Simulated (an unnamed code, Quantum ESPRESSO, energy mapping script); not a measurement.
**Spin model of VCl2O from collinear orders**

Aim: the exchange couplings of VCl2O from the energies of a few collinear orders, and the ordering temperature that they give.

Method: PBE with U = 4.22 eV on V d, ortho-atomic projectors, cutoff 410 eV; plane waves, U on orthogonalised atomic orbitals unless named otherwise, collinear spin, no spin–orbit coupling, in Quantum ESPRESSO 7.5.

## Step 1: The starting structure

The structure is orthorhombic, space group Immm (No. 71). The conventional cell has a = 3.518 Å, b = 3.642 Å, c = 13.089 Å, α = 90.00°, β = 90.00°, γ = 90.00°. V has 2 O at 1.82 Å and 4 Cl at 2.42 Å nearest. Nearest to Cl lie 2 V at 2.42 Å. O has 2 V at 1.82 Å nearest. Farther neighbours and most contacts between anions are not listed.

The cell comes from a database of computed structures, and need not be the one that the compound takes in experiment.

The U corrects the self-interaction that lets semilocal functionals spread d and f electrons too far. Its value here is typed, not computed. These runs use Quantum ESPRESSO. Settings are also changed on purpose: cutoff 410 eV.

## Step 2: Parallel start in cell A (8 atoms)

Each cell gets its own parallel run on the same mesh, so that most of the mesh error cancels in the differences.

The potential files are GBRV's for PBE; pw.x takes the functional from them.

pw.in

```
&control
  calculation = 'scf'
  prefix = 'pw'
  outdir = './tmp/'
  pseudo_dir = './pseudo/'
  verbosity = 'low'
/
&system
  ibrav = 0
  nat = 8
  ntyp = 3
  ecutwfc = 30.1344
  ecutrho = 241.076
  nbnd = 48
  occupations = 'smearing'
  smearing = 'fd'
  degauss = 0.00367493
  nspin = 2
  starting_magnetization(1) = 0.1538
/
&electrons
  conv_thr = 2.0e-08
  electron_maxstep = 120
  mixing_beta = 0.3
  mixing_mode = 'plain'
/
ATOMIC_SPECIES
  V 50.9415 V.upf
  Cl 35.4500 Cl.upf
  O 15.9990 O.upf
CELL_PARAMETERS angstrom
  0.00000000 -3.64216000 0.00000000
  -1.75894400 1.82108000 -6.54454900
  7.03577600 0.00000000 0.00000000
ATOMIC_POSITIONS crystal
  V 0.50000000 0.00000000 0.00000000
  V 0.50000000 0.00000000 0.50000000
  Cl 0.37281800 0.74563600 0.68640900
  Cl 0.37281800 0.74563600 0.18640900
  Cl 0.62718200 0.25436400 0.81359100
  Cl 0.62718200 0.25436400 0.31359100
  O 0.00000000 0.00000000 0.00000000
  O 0.00000000 0.00000000 0.50000000
K_POINTS automatic
  7 7 4 0 0 0
HUBBARD {ortho-atomic}
U V-3d 4.22
```

Launch:

```console
$ OMP_NUM_THREADS=1 mpirun -n 4 pw.x -nk 4 -in pw.in > pw.out
```

The program printed:

```text
Program PWSCF v.7.5 starts
[...]
unit-cell volume          =    1131.7418 (a.u.)^3
     number of atoms/cell      =            8
[...]
number of electrons       =        66.00
     number of Kohn-Sham states=           48
     kinetic-energy cutoff     =      30.1344  Ry
     charge density cutoff     =     241.0760  Ry
     scf convergence threshold =      2.0E-08
[...]
Exchange-correlation= SLA  PW   PBE  PBE
[...]
Hubbard projectors: ortho-atomic
     Hubbard parameters of DFT+U (Dudarev formulation) in eV:
[...]
atomic species   magnetization
[...]
4 Sym. Ops., with inversion, found
[...]
number of k points=    60  Fermi-Dirac smearing, width (Ry)=  0.0037
[...]
Number of occupied Hubbard levels =    6.0000
     Atomic wfc used for Hubbard projectors are orthogonalized
[...]
iteration #  1     ecut=    30.13 Ry     beta= 0.30
[...]
Number of occupied Hubbard levels =    4.7971
[...]
total energy              =    -487.32616324 Ry
     estimated scf accuracy    <       2.30177978 Ry
     total magnetization       =     2.00 Bohr mag/cell
     absolute magnetization    =     3.49 Bohr mag/cell
     iteration #  2     ecut=    30.13 Ry     beta= 0.30
[...]
total energy              =    -487.67115630 Ry
     estimated scf accuracy    <       1.63303610 Ry
     total magnetization       =     2.22 Bohr mag/cell
     absolute magnetization    =     5.58 Bohr mag/cell
     iteration #  3     ecut=    30.13 Ry     beta= 0.30
[...]
total energy              =    -487.93566750 Ry
     estimated scf accuracy    <       0.29536465 Ry
     total magnetization       =     2.00 Bohr mag/cell
     absolute magnetization    =     3.71 Bohr mag/cell
     iteration #  4     ecut=    30.13 Ry     beta= 0.30
[...]
total energy              =    -487.98479822 Ry
     estimated scf accuracy    <       0.11104501 Ry
     total magnetization       =     2.00 Bohr mag/cell
     absolute magnetization    =     3.96 Bohr mag/cell
     iteration #  5     ecut=    30.13 Ry     beta= 0.30
[...]
total energy              =    -487.99483533 Ry
     estimated scf accuracy    <       0.03824243 Ry
     total magnetization       =     2.00 Bohr mag/cell
     absolute magnetization    =     4.09 Bohr mag/cell
     iteration #  6     ecut=    30.13 Ry     beta= 0.30
[...]
total energy              =    -488.00275860 Ry
     estimated scf accuracy    <       0.00535817 Ry
     total magnetization       =     2.00 Bohr mag/cell
     absolute magnetization    =     3.78 Bohr mag/cell
     iteration #  7     ecut=    30.13 Ry     beta= 0.30
[...]
total energy              =    -488.00327860 Ry
     estimated scf accuracy    <       0.00238574 Ry
     total magnetization       =     2.00 Bohr mag/cell
     absolute magnetization    =     3.66 Bohr mag/cell
     iteration #  8     ecut=    30.13 Ry     beta= 0.30
[...]
total energy              =    -488.00357954 Ry
     estimated scf accuracy    <       0.00101768 Ry
     total magnetization       =     2.00 Bohr mag/cell
     absolute magnetization    =     3.64 Bohr mag/cell
     iteration #  9     ecut=    30.13 Ry     beta= 0.30
[...]
total energy              =    -488.00413947 Ry
     estimated scf accuracy    <       0.00018403 Ry
     total magnetization       =     2.00 Bohr mag/cell
     absolute magnetization    =     3.48 Bohr mag/cell
     iteration # 10     ecut=    30.13 Ry     beta= 0.30
[...]
total energy              =    -488.00425028 Ry
     estimated scf accuracy    <       0.00016836 Ry
     total magnetization       =     2.00 Bohr mag/cell
     absolute magnetization    =     3.43 Bohr mag/cell
     iteration # 11     ecut=    30.13 Ry     beta= 0.30
[...]
total energy              =    -488.00428941 Ry
     estimated scf accuracy    <       0.00019979 Ry
     total magnetization       =     2.00 Bohr mag/cell
     absolute magnetization    =     3.36 Bohr mag/cell
     iteration # 12     ecut=    30.13 Ry     beta= 0.30
[...]
total energy              =    -488.00436971 Ry
     estimated scf accuracy    <       0.00000931 Ry
     total magnetization       =     2.00 Bohr mag/cell
     absolute magnetization    =     3.30 Bohr mag/cell
     iteration # 13     ecut=    30.13 Ry     beta= 0.30
[...]
total energy              =    -488.00439471 Ry
     estimated scf accuracy    <       0.00000269 Ry
     total magnetization       =     2.00 Bohr mag/cell
     absolute magnetization    =     3.26 Bohr mag/cell
     iteration # 14     ecut=    30.13 Ry     beta= 0.30
[...]
total energy              =    -488.00439703 Ry
     estimated scf accuracy    <       0.00000232 Ry
     total magnetization       =     2.00 Bohr mag/cell
     absolute magnetization    =     3.26 Bohr mag/cell
     iteration # 15     ecut=    30.13 Ry     beta= 0.30
[...]
total energy              =    -488.00439933 Ry
     estimated scf accuracy    <       0.00000010 Ry
     total magnetization       =     2.00 Bohr mag/cell
     absolute magnetization    =     3.25 Bohr mag/cell
     iteration # 16     ecut=    30.13 Ry     beta= 0.30
[...]
total energy              =    -488.00439987 Ry
     estimated scf accuracy    <       0.00000005 Ry
     total magnetization       =     2.00 Bohr mag/cell
     absolute magnetization    =     3.25 Bohr mag/cell
     iteration # 17     ecut=    30.13 Ry     beta= 0.30
[...]
Magnetic moment per site  (integrated on atomic sphere of radius R)
     atom   1 (R=0.206)  charge=  9.1919  magn=  0.9200
     atom   2 (R=0.206)  charge=  9.1919  magn=  0.9200
     atom   3 (R=0.274)  charge=  5.2971  magn= -0.0469
     atom   4 (R=0.274)  charge=  5.2971  magn= -0.0469
     atom   5 (R=0.274)  charge=  5.2971  magn= -0.0469
     atom   6 (R=0.274)  charge=  5.2971  magn= -0.0469
     atom   7 (R=0.206)  charge=  5.0526  magn= -0.1712
     atom   8 (R=0.206)  charge=  5.0526  magn= -0.1712
     End of self-consistent calculation
     =================== HUBBARD OCCUPATIONS ===================
     ------------------------ ATOM    1 ------------------------
     Tr[ns(  1)] (up, down, total) =   2.28244  0.97068  3.25312
     Atomic magnetic moment for atom   1 =   1.31176
     SPIN  1
     eigenvalues:
       0.287  0.296  0.324  0.381  0.994
     eigenvectors (columns):
       0.000  0.000  0.000  0.491 -0.871
      -0.000 -0.000 -1.000  0.000 -0.000
      -1.000 -0.000  0.000  0.000  0.000
       0.000  0.000  0.000  0.871  0.491
      -0.000  1.000 -0.000 -0.000 -0.000
     occupation matrix ns (before diag.):
       0.846  0.000 -0.000 -0.262  0.000
       0.000  0.324 -0.000 -0.000  0.000
      -0.000 -0.000  0.287  0.000 -0.000
      -0.262 -0.000  0.000  0.529 -0.000
[...]
SPIN  2
     eigenvalues:
[...]
eigenvectors (columns):
[...]
occupation matrix ns (before diag.):
[...]
------------------------ ATOM    2 ------------------------
     Tr[ns(  2)] (up, down, total) =   2.28244  0.97068  3.25312
     Atomic magnetic moment for atom   2 =   1.31176
     SPIN  1
     eigenvalues:
[...]
eigenvectors (columns):
[...]
occupation matrix ns (before diag.):
[...]
SPIN  2
     eigenvalues:
[...]
eigenvectors (columns):
[...]
occupation matrix ns (before diag.):
       0.109  0.000 -0.000  0.112  0.000
       0.000  0.255 -0.000  0.000  0.000
      -0.000 -0.000  0.174  0.000  0.000
       0.112  0.000  0.000  0.256 -0.000
       0.000  0.000  0.000 -0.000  0.177
     Number of occupied Hubbard levels =    6.5062
     Number of k-points >= 100: set verbosity='high' to print the bands.
     the Fermi energy is     3.1517 ev
!    total energy              =    -488.00440034 Ry
     estimated scf accuracy    <       0.00000001 Ry
     smearing contrib. (-TS)   =      -0.00000069 Ry
     internal energy E=F+TS    =    -488.00439965 Ry
     The total energy is F=E-TS. E is the sum of the following terms:
     one-electron contribution =    -380.92759987 Ry
     hartree contribution      =     208.51375357 Ry
     xc contribution           =     -91.17656628 Ry
     ewald contribution        =    -224.91513211 Ry
     Hubbard energy            =       0.50114504 Ry
     total magnetization       =     2.00 Bohr mag/cell
     absolute magnetization    =     3.25 Bohr mag/cell
     convergence has been achieved in  17 iterations
=------------------------------------------------------------------------------=
   JOB DONE.
=------------------------------------------------------------------------------=
```

It took 2.4 min on 4 MPI ranks of Arm Neoverse V1, shared host; peak memory 1.1 GiB; 9.5 min of CPU time.

Spin moment in the sphere by atom:

| atom | spin moment in the sphere (μB) |
| --- | --- |
| V1 | 0.920 |
| V2 | 0.920 |
| Cl3 | -0.047 |
| Cl4 | -0.047 |
| Cl5 | -0.047 |
| Cl6 | -0.047 |
| O7 | -0.171 |
| O8 | -0.171 |

The run ends ferromagnetic.

## Step 3: Run 2 (compensated +−; cell A, 8 atoms)

This order reverses 2 of the 2 neighbours at 3.52 Å, 0 of the 2 neighbours at 3.64 Å and 4 of the 4 neighbours at 5.06 Å, counted for an average magnetic atom.

Edit pw.in of step 2 so:

```diff
@@ -10,6 +10,6 @@
   nat = 8
-  ntyp = 3
+  ntyp = 4
   ecutwfc = 30.1344
   ecutrho = 241.076
-  nbnd = 48
+  nbnd = 46
   occupations = 'smearing'
@@ -19,2 +19,3 @@
   starting_magnetization(1) = 0.1538
+  starting_magnetization(2) = -0.1538
 /
@@ -27,3 +28,4 @@
 ATOMIC_SPECIES
-  V 50.9415 V.upf
+  V1 50.9415 V.upf
+  V2 50.9415 V.upf
   Cl 35.4500 Cl.upf
@@ -35,4 +37,4 @@
 ATOMIC_POSITIONS crystal
-  V 0.50000000 0.00000000 0.00000000
-  V 0.50000000 0.00000000 0.50000000
+  V1 0.50000000 0.00000000 0.00000000
+  V2 0.50000000 0.00000000 0.50000000
   Cl 0.37281800 0.74563600 0.68640900
@@ -46,2 +48,3 @@
 HUBBARD {ortho-atomic}
-U V-3d 4.22
+U V1-3d 4.22
+U V2-3d 4.22
```

The program printed:

```text
[banner, memory and clock lines left out]
Program PWSCF v.7.5 starts
[...]
unit-cell volume          =    1131.7418 (a.u.)^3
     number of atoms/cell      =            8
[...]
number of electrons       =        66.00
     number of Kohn-Sham states=           46
     kinetic-energy cutoff     =      30.1344  Ry
     charge density cutoff     =     241.0760  Ry
     scf convergence threshold =      2.0E-08
[...]
Exchange-correlation= SLA  PW   PBE  PBE
[...]
Hubbard projectors: ortho-atomic
     Hubbard parameters of DFT+U (Dudarev formulation) in eV:
[...]
atomic species   magnetization
[...]
4 Sym. Ops., with inversion, found
[...]
number of k points=    60  Fermi-Dirac smearing, width (Ry)=  0.0037
[...]
Number of occupied Hubbard levels =    6.0000
     Atomic wfc used for Hubbard projectors are orthogonalized
[...]
iteration #  1     ecut=    30.13 Ry     beta= 0.30
[...]
Number of occupied Hubbard levels =    4.8024
[...]
total energy              =    -487.33245934 Ry
     estimated scf accuracy    <       2.26808827 Ry
     total magnetization       =    -0.00 Bohr mag/cell
     absolute magnetization    =     3.23 Bohr mag/cell
     iteration #  2     ecut=    30.13 Ry     beta= 0.30
[...]
total energy              =    -487.69795303 Ry
     estimated scf accuracy    <       1.45328477 Ry
     total magnetization       =     0.00 Bohr mag/cell
     absolute magnetization    =     5.08 Bohr mag/cell
     iteration #  3     ecut=    30.13 Ry     beta= 0.30
[...]
total energy              =    -487.94427687 Ry
     estimated scf accuracy    <       0.29399103 Ry
     total magnetization       =    -0.00 Bohr mag/cell
     absolute magnetization    =     3.48 Bohr mag/cell
[...]
total energy              =    -488.00383655 Ry
[...]
iteration # 17     ecut=    30.13 Ry     beta= 0.30
[...]
total energy              =    -488.00383678 Ry
     estimated scf accuracy    <       0.00000002 Ry
     total magnetization       =     0.00 Bohr mag/cell
     absolute magnetization    =     3.11 Bohr mag/cell
     iteration # 18     ecut=    30.13 Ry     beta= 0.30
[...]
Magnetic moment per site  (integrated on atomic sphere of radius R)
     atom   1 (R=0.206)  charge=  9.1910  magn=  0.8999
     atom   2 (R=0.206)  charge=  9.1910  magn= -0.8999
     atom   3 (R=0.274)  charge=  5.2973  magn= -0.0003
[...]
atom   7 (R=0.206)  charge=  5.0526  magn= -0.1614
     atom   8 (R=0.206)  charge=  5.0526  magn=  0.1614
     End of self-consistent calculation
     =================== HUBBARD OCCUPATIONS ===================
     ------------------------ ATOM    1 ------------------------
     Tr[ns(  1)] (up, down, total) =   2.26894  0.98403  3.25297
     Atomic magnetic moment for atom   1 =   1.28492
     SPIN  1
     eigenvalues:
       0.286  0.295  0.324  0.372  0.993
     eigenvectors (columns):
       0.000  0.000 -0.000  0.483 -0.876
      -0.000 -0.000 -1.000 -0.001  0.000
[...]
occupation matrix ns (before diag.):
[...]
SPIN  2
     eigenvalues:
[...]
eigenvectors (columns):
[...]
occupation matrix ns (before diag.):
[...]
------------------------ ATOM    2 ------------------------
     Tr[ns(  2)] (up, down, total) =   0.98403  2.26895  3.25297
     Atomic magnetic moment for atom   2 =  -1.28492
     SPIN  1
     eigenvalues:
[...]
eigenvectors (columns):
[...]
occupation matrix ns (before diag.):
[...]
SPIN  2
     eigenvalues:
[...]
eigenvectors (columns):
[...]
occupation matrix ns (before diag.):
[...]
-0.263  0.000  0.000  0.517 -0.000
       0.000  0.000 -0.000 -0.000  0.295
     Number of occupied Hubbard levels =    6.5059
     Number of k-points >= 100: set verbosity='high' to print the bands.
     the Fermi energy is     3.2525 ev
!    total energy              =    -488.00383699 Ry
     estimated scf accuracy    <          5.3E-09 Ry
     smearing contrib. (-TS)   =      -0.00000005 Ry
     internal energy E=F+TS    =    -488.00383694 Ry
     The total energy is F=E-TS. E is the sum of the following terms:
     one-electron contribution =    -380.90447566 Ry
     hartree contribution      =     208.48595594 Ry
     xc contribution           =     -91.17210159 Ry
     ewald contribution        =    -224.91513211 Ry
     Hubbard energy            =       0.50191647 Ry
     total magnetization       =    -0.00 Bohr mag/cell
     absolute magnetization    =     3.11 Bohr mag/cell
     convergence has been achieved in  18 iterations
```

Run time: 2.4 min. Hardware: 4 MPI ranks; peak memory 1.1 GiB; 9.6 min of CPU time.

Spin moment in the sphere by atom:

| atom | spin moment in the sphere (μB) |
| --- | --- |
| V1 | 0.900 |
| V2 | -0.900 |
| Cl3 | 0.000 |
| Cl4 | 0.000 |
| Cl5 | 0.000 |
| Cl6 | 0.000 |
| O7 | -0.161 |
| O8 | 0.161 |

The run ends antiferromagnetic, 3.83 meV a magnetic atom above the parallel order of its cell, a difference that unlike orbital or electronic states can set, not exchange alone.

## Step 4: Run 3 (parallel; cell B, 8 atoms)

A new cell needs its own zero of energy.

This run holds the same structure in another cell (a 3.642 → 3.518 Å, c 7.036 → 7.284 Å, α 104.5 → 105.0°, γ 105.0 → 104.5°).

pw.in

```
&control
  calculation = 'scf'
  prefix = 'pw'
  outdir = './tmp/'
  pseudo_dir = './pseudo/'
  verbosity = 'low'
/
&system
  ibrav = 0
  nat = 8
  ntyp = 3
  ecutwfc = 30.1344
  ecutrho = 241.076
  nbnd = 48
  occupations = 'smearing'
  smearing = 'fd'
  degauss = 0.00367493
  nspin = 2
  starting_magnetization(1) = 0.1538
/
&electrons
  conv_thr = 2.0e-08
  electron_maxstep = 120
  mixing_beta = 0.3
  mixing_mode = 'plain'
/
ATOMIC_SPECIES
  V 50.9415 V.upf
  Cl 35.4500 Cl.upf
  O 15.9990 O.upf
CELL_PARAMETERS angstrom
  3.51788800 0.00000000 0.00000000
  -1.75894400 1.82108000 6.54454900
  0.00000000 -7.28432000 0.00000000
ATOMIC_POSITIONS crystal
  V 0.00000000 0.00000000 0.25000000
  V 0.00000000 0.00000000 0.75000000
  Cl 0.62718200 0.25436400 0.81359100
  Cl 0.62718200 0.25436400 0.31359100
  Cl 0.37281800 0.74563600 0.68640900
  Cl 0.37281800 0.74563600 0.18640900
  O 0.00000000 0.00000000 0.50000000
  O 0.00000000 0.00000000 0.00000000
K_POINTS automatic
  7 7 4 0 0 0
HUBBARD {ortho-atomic}
U V-3d 4.22
```

The program printed:

```text
[banner, memory and clock lines left out]
Program PWSCF v.7.5 starts
[...]
unit-cell volume          =    1131.7418 (a.u.)^3
     number of atoms/cell      =            8
[...]
number of electrons       =        66.00
     number of Kohn-Sham states=           48
     kinetic-energy cutoff     =      30.1344  Ry
     charge density cutoff     =     241.0760  Ry
[...]
The total energy is F=E-TS. E is the sum of the following terms:
     one-electron contribution =    -380.92837816 Ry
     hartree contribution      =     208.51467285 Ry
     xc contribution           =     -91.17677494 Ry
     ewald contribution        =    -224.91513211 Ry
     Hubbard energy            =       0.50112643 Ry
     total magnetization       =     2.00 Bohr mag/cell
     absolute magnetization    =     3.25 Bohr mag/cell
     convergence has been achieved in  17 iterations
[key lines of the parts left out:]
!    total energy              =    -488.00448648 Ry
the Fermi energy is     3.1607 ev
```

It took 2.6 min on 4 MPI ranks; peak memory 1.1 GiB; 10 min of CPU time.

The run ends ferromagnetic. For each magnetic atom its energy differs from the parallel run of the first cell by -0.59 meV, an error that one common reference would have brought in.

## Step 5: Compensated +− start in cell B (8 atoms)

This order reverses 0 of the 2 neighbours at 3.52 Å, 2 of the 2 neighbours at 3.64 Å and 4 of the 4 neighbours at 5.06 Å, counted for an average magnetic atom.

Edit pw.in of step 4 so:

```diff
@@ -10,6 +10,6 @@
   nat = 8
-  ntyp = 3
+  ntyp = 4
   ecutwfc = 30.1344
   ecutrho = 241.076
-  nbnd = 48
+  nbnd = 46
   occupations = 'smearing'
@@ -19,2 +19,3 @@
   starting_magnetization(1) = 0.1538
+  starting_magnetization(2) = -0.1538
 /
@@ -27,3 +28,4 @@
 ATOMIC_SPECIES
-  V 50.9415 V.upf
+  V1 50.9415 V.upf
+  V2 50.9415 V.upf
   Cl 35.4500 Cl.upf
@@ -35,4 +37,4 @@
 ATOMIC_POSITIONS crystal
-  V 0.00000000 0.00000000 0.25000000
-  V 0.00000000 0.00000000 0.75000000
+  V1 0.00000000 0.00000000 0.25000000
+  V2 0.00000000 0.00000000 0.75000000
   Cl 0.62718200 0.25436400 0.81359100
@@ -46,2 +48,3 @@
 HUBBARD {ortho-atomic}
-U V-3d 4.22
+U V1-3d 4.22
+U V2-3d 4.22
```

The program printed:

```text
[banner, memory and clock lines left out]
Program PWSCF v.7.5 starts
[...]
unit-cell volume          =    1131.7418 (a.u.)^3
     number of atoms/cell      =            8
[...]
number of electrons       =        66.00
     number of Kohn-Sham states=           46
     kinetic-energy cutoff     =      30.1344  Ry
     charge density cutoff     =     241.0760  Ry
[...]
The total energy is F=E-TS. E is the sum of the following terms:
     one-electron contribution =    -380.88209999 Ry
     hartree contribution      =     208.45699947 Ry
     xc contribution           =     -91.16486055 Ry
     ewald contribution        =    -224.91513211 Ry
     Hubbard energy            =       0.50194850 Ry
     total magnetization       =     0.00 Bohr mag/cell
     absolute magnetization    =     2.69 Bohr mag/cell
     convergence has been achieved in  15 iterations
[key lines of the parts left out:]
!    total energy              =    -488.00314467 Ry
the Fermi energy is     3.4016 ev
```

The job ended after 2.2 min (4 MPI ranks; peak memory 1 GiB).

The run ends antiferromagnetic, 9.13 meV a magnetic atom above the parallel order of its cell, a difference that unlike orbital or electronic states can set, not exchange alone.

[end of part 1 of 2]

[Logs and program files are shortened in this print: banners, set-up blocks, solver, clock and traceback lines can be left out without a mark of their own.]

[Logs are printed without paths, hosts, clocks, repeated set-up lines and the standing remarks that a program may print on its own settings, such as how far it seeks lower states.]

[Hosts, paths, dates, database ids (printed as entryN), source tags and the programs' standing remarks are cut or masked in the printed files.]

[Where a cell is said to come from a database of computed structures, the database is the Materials Project.]
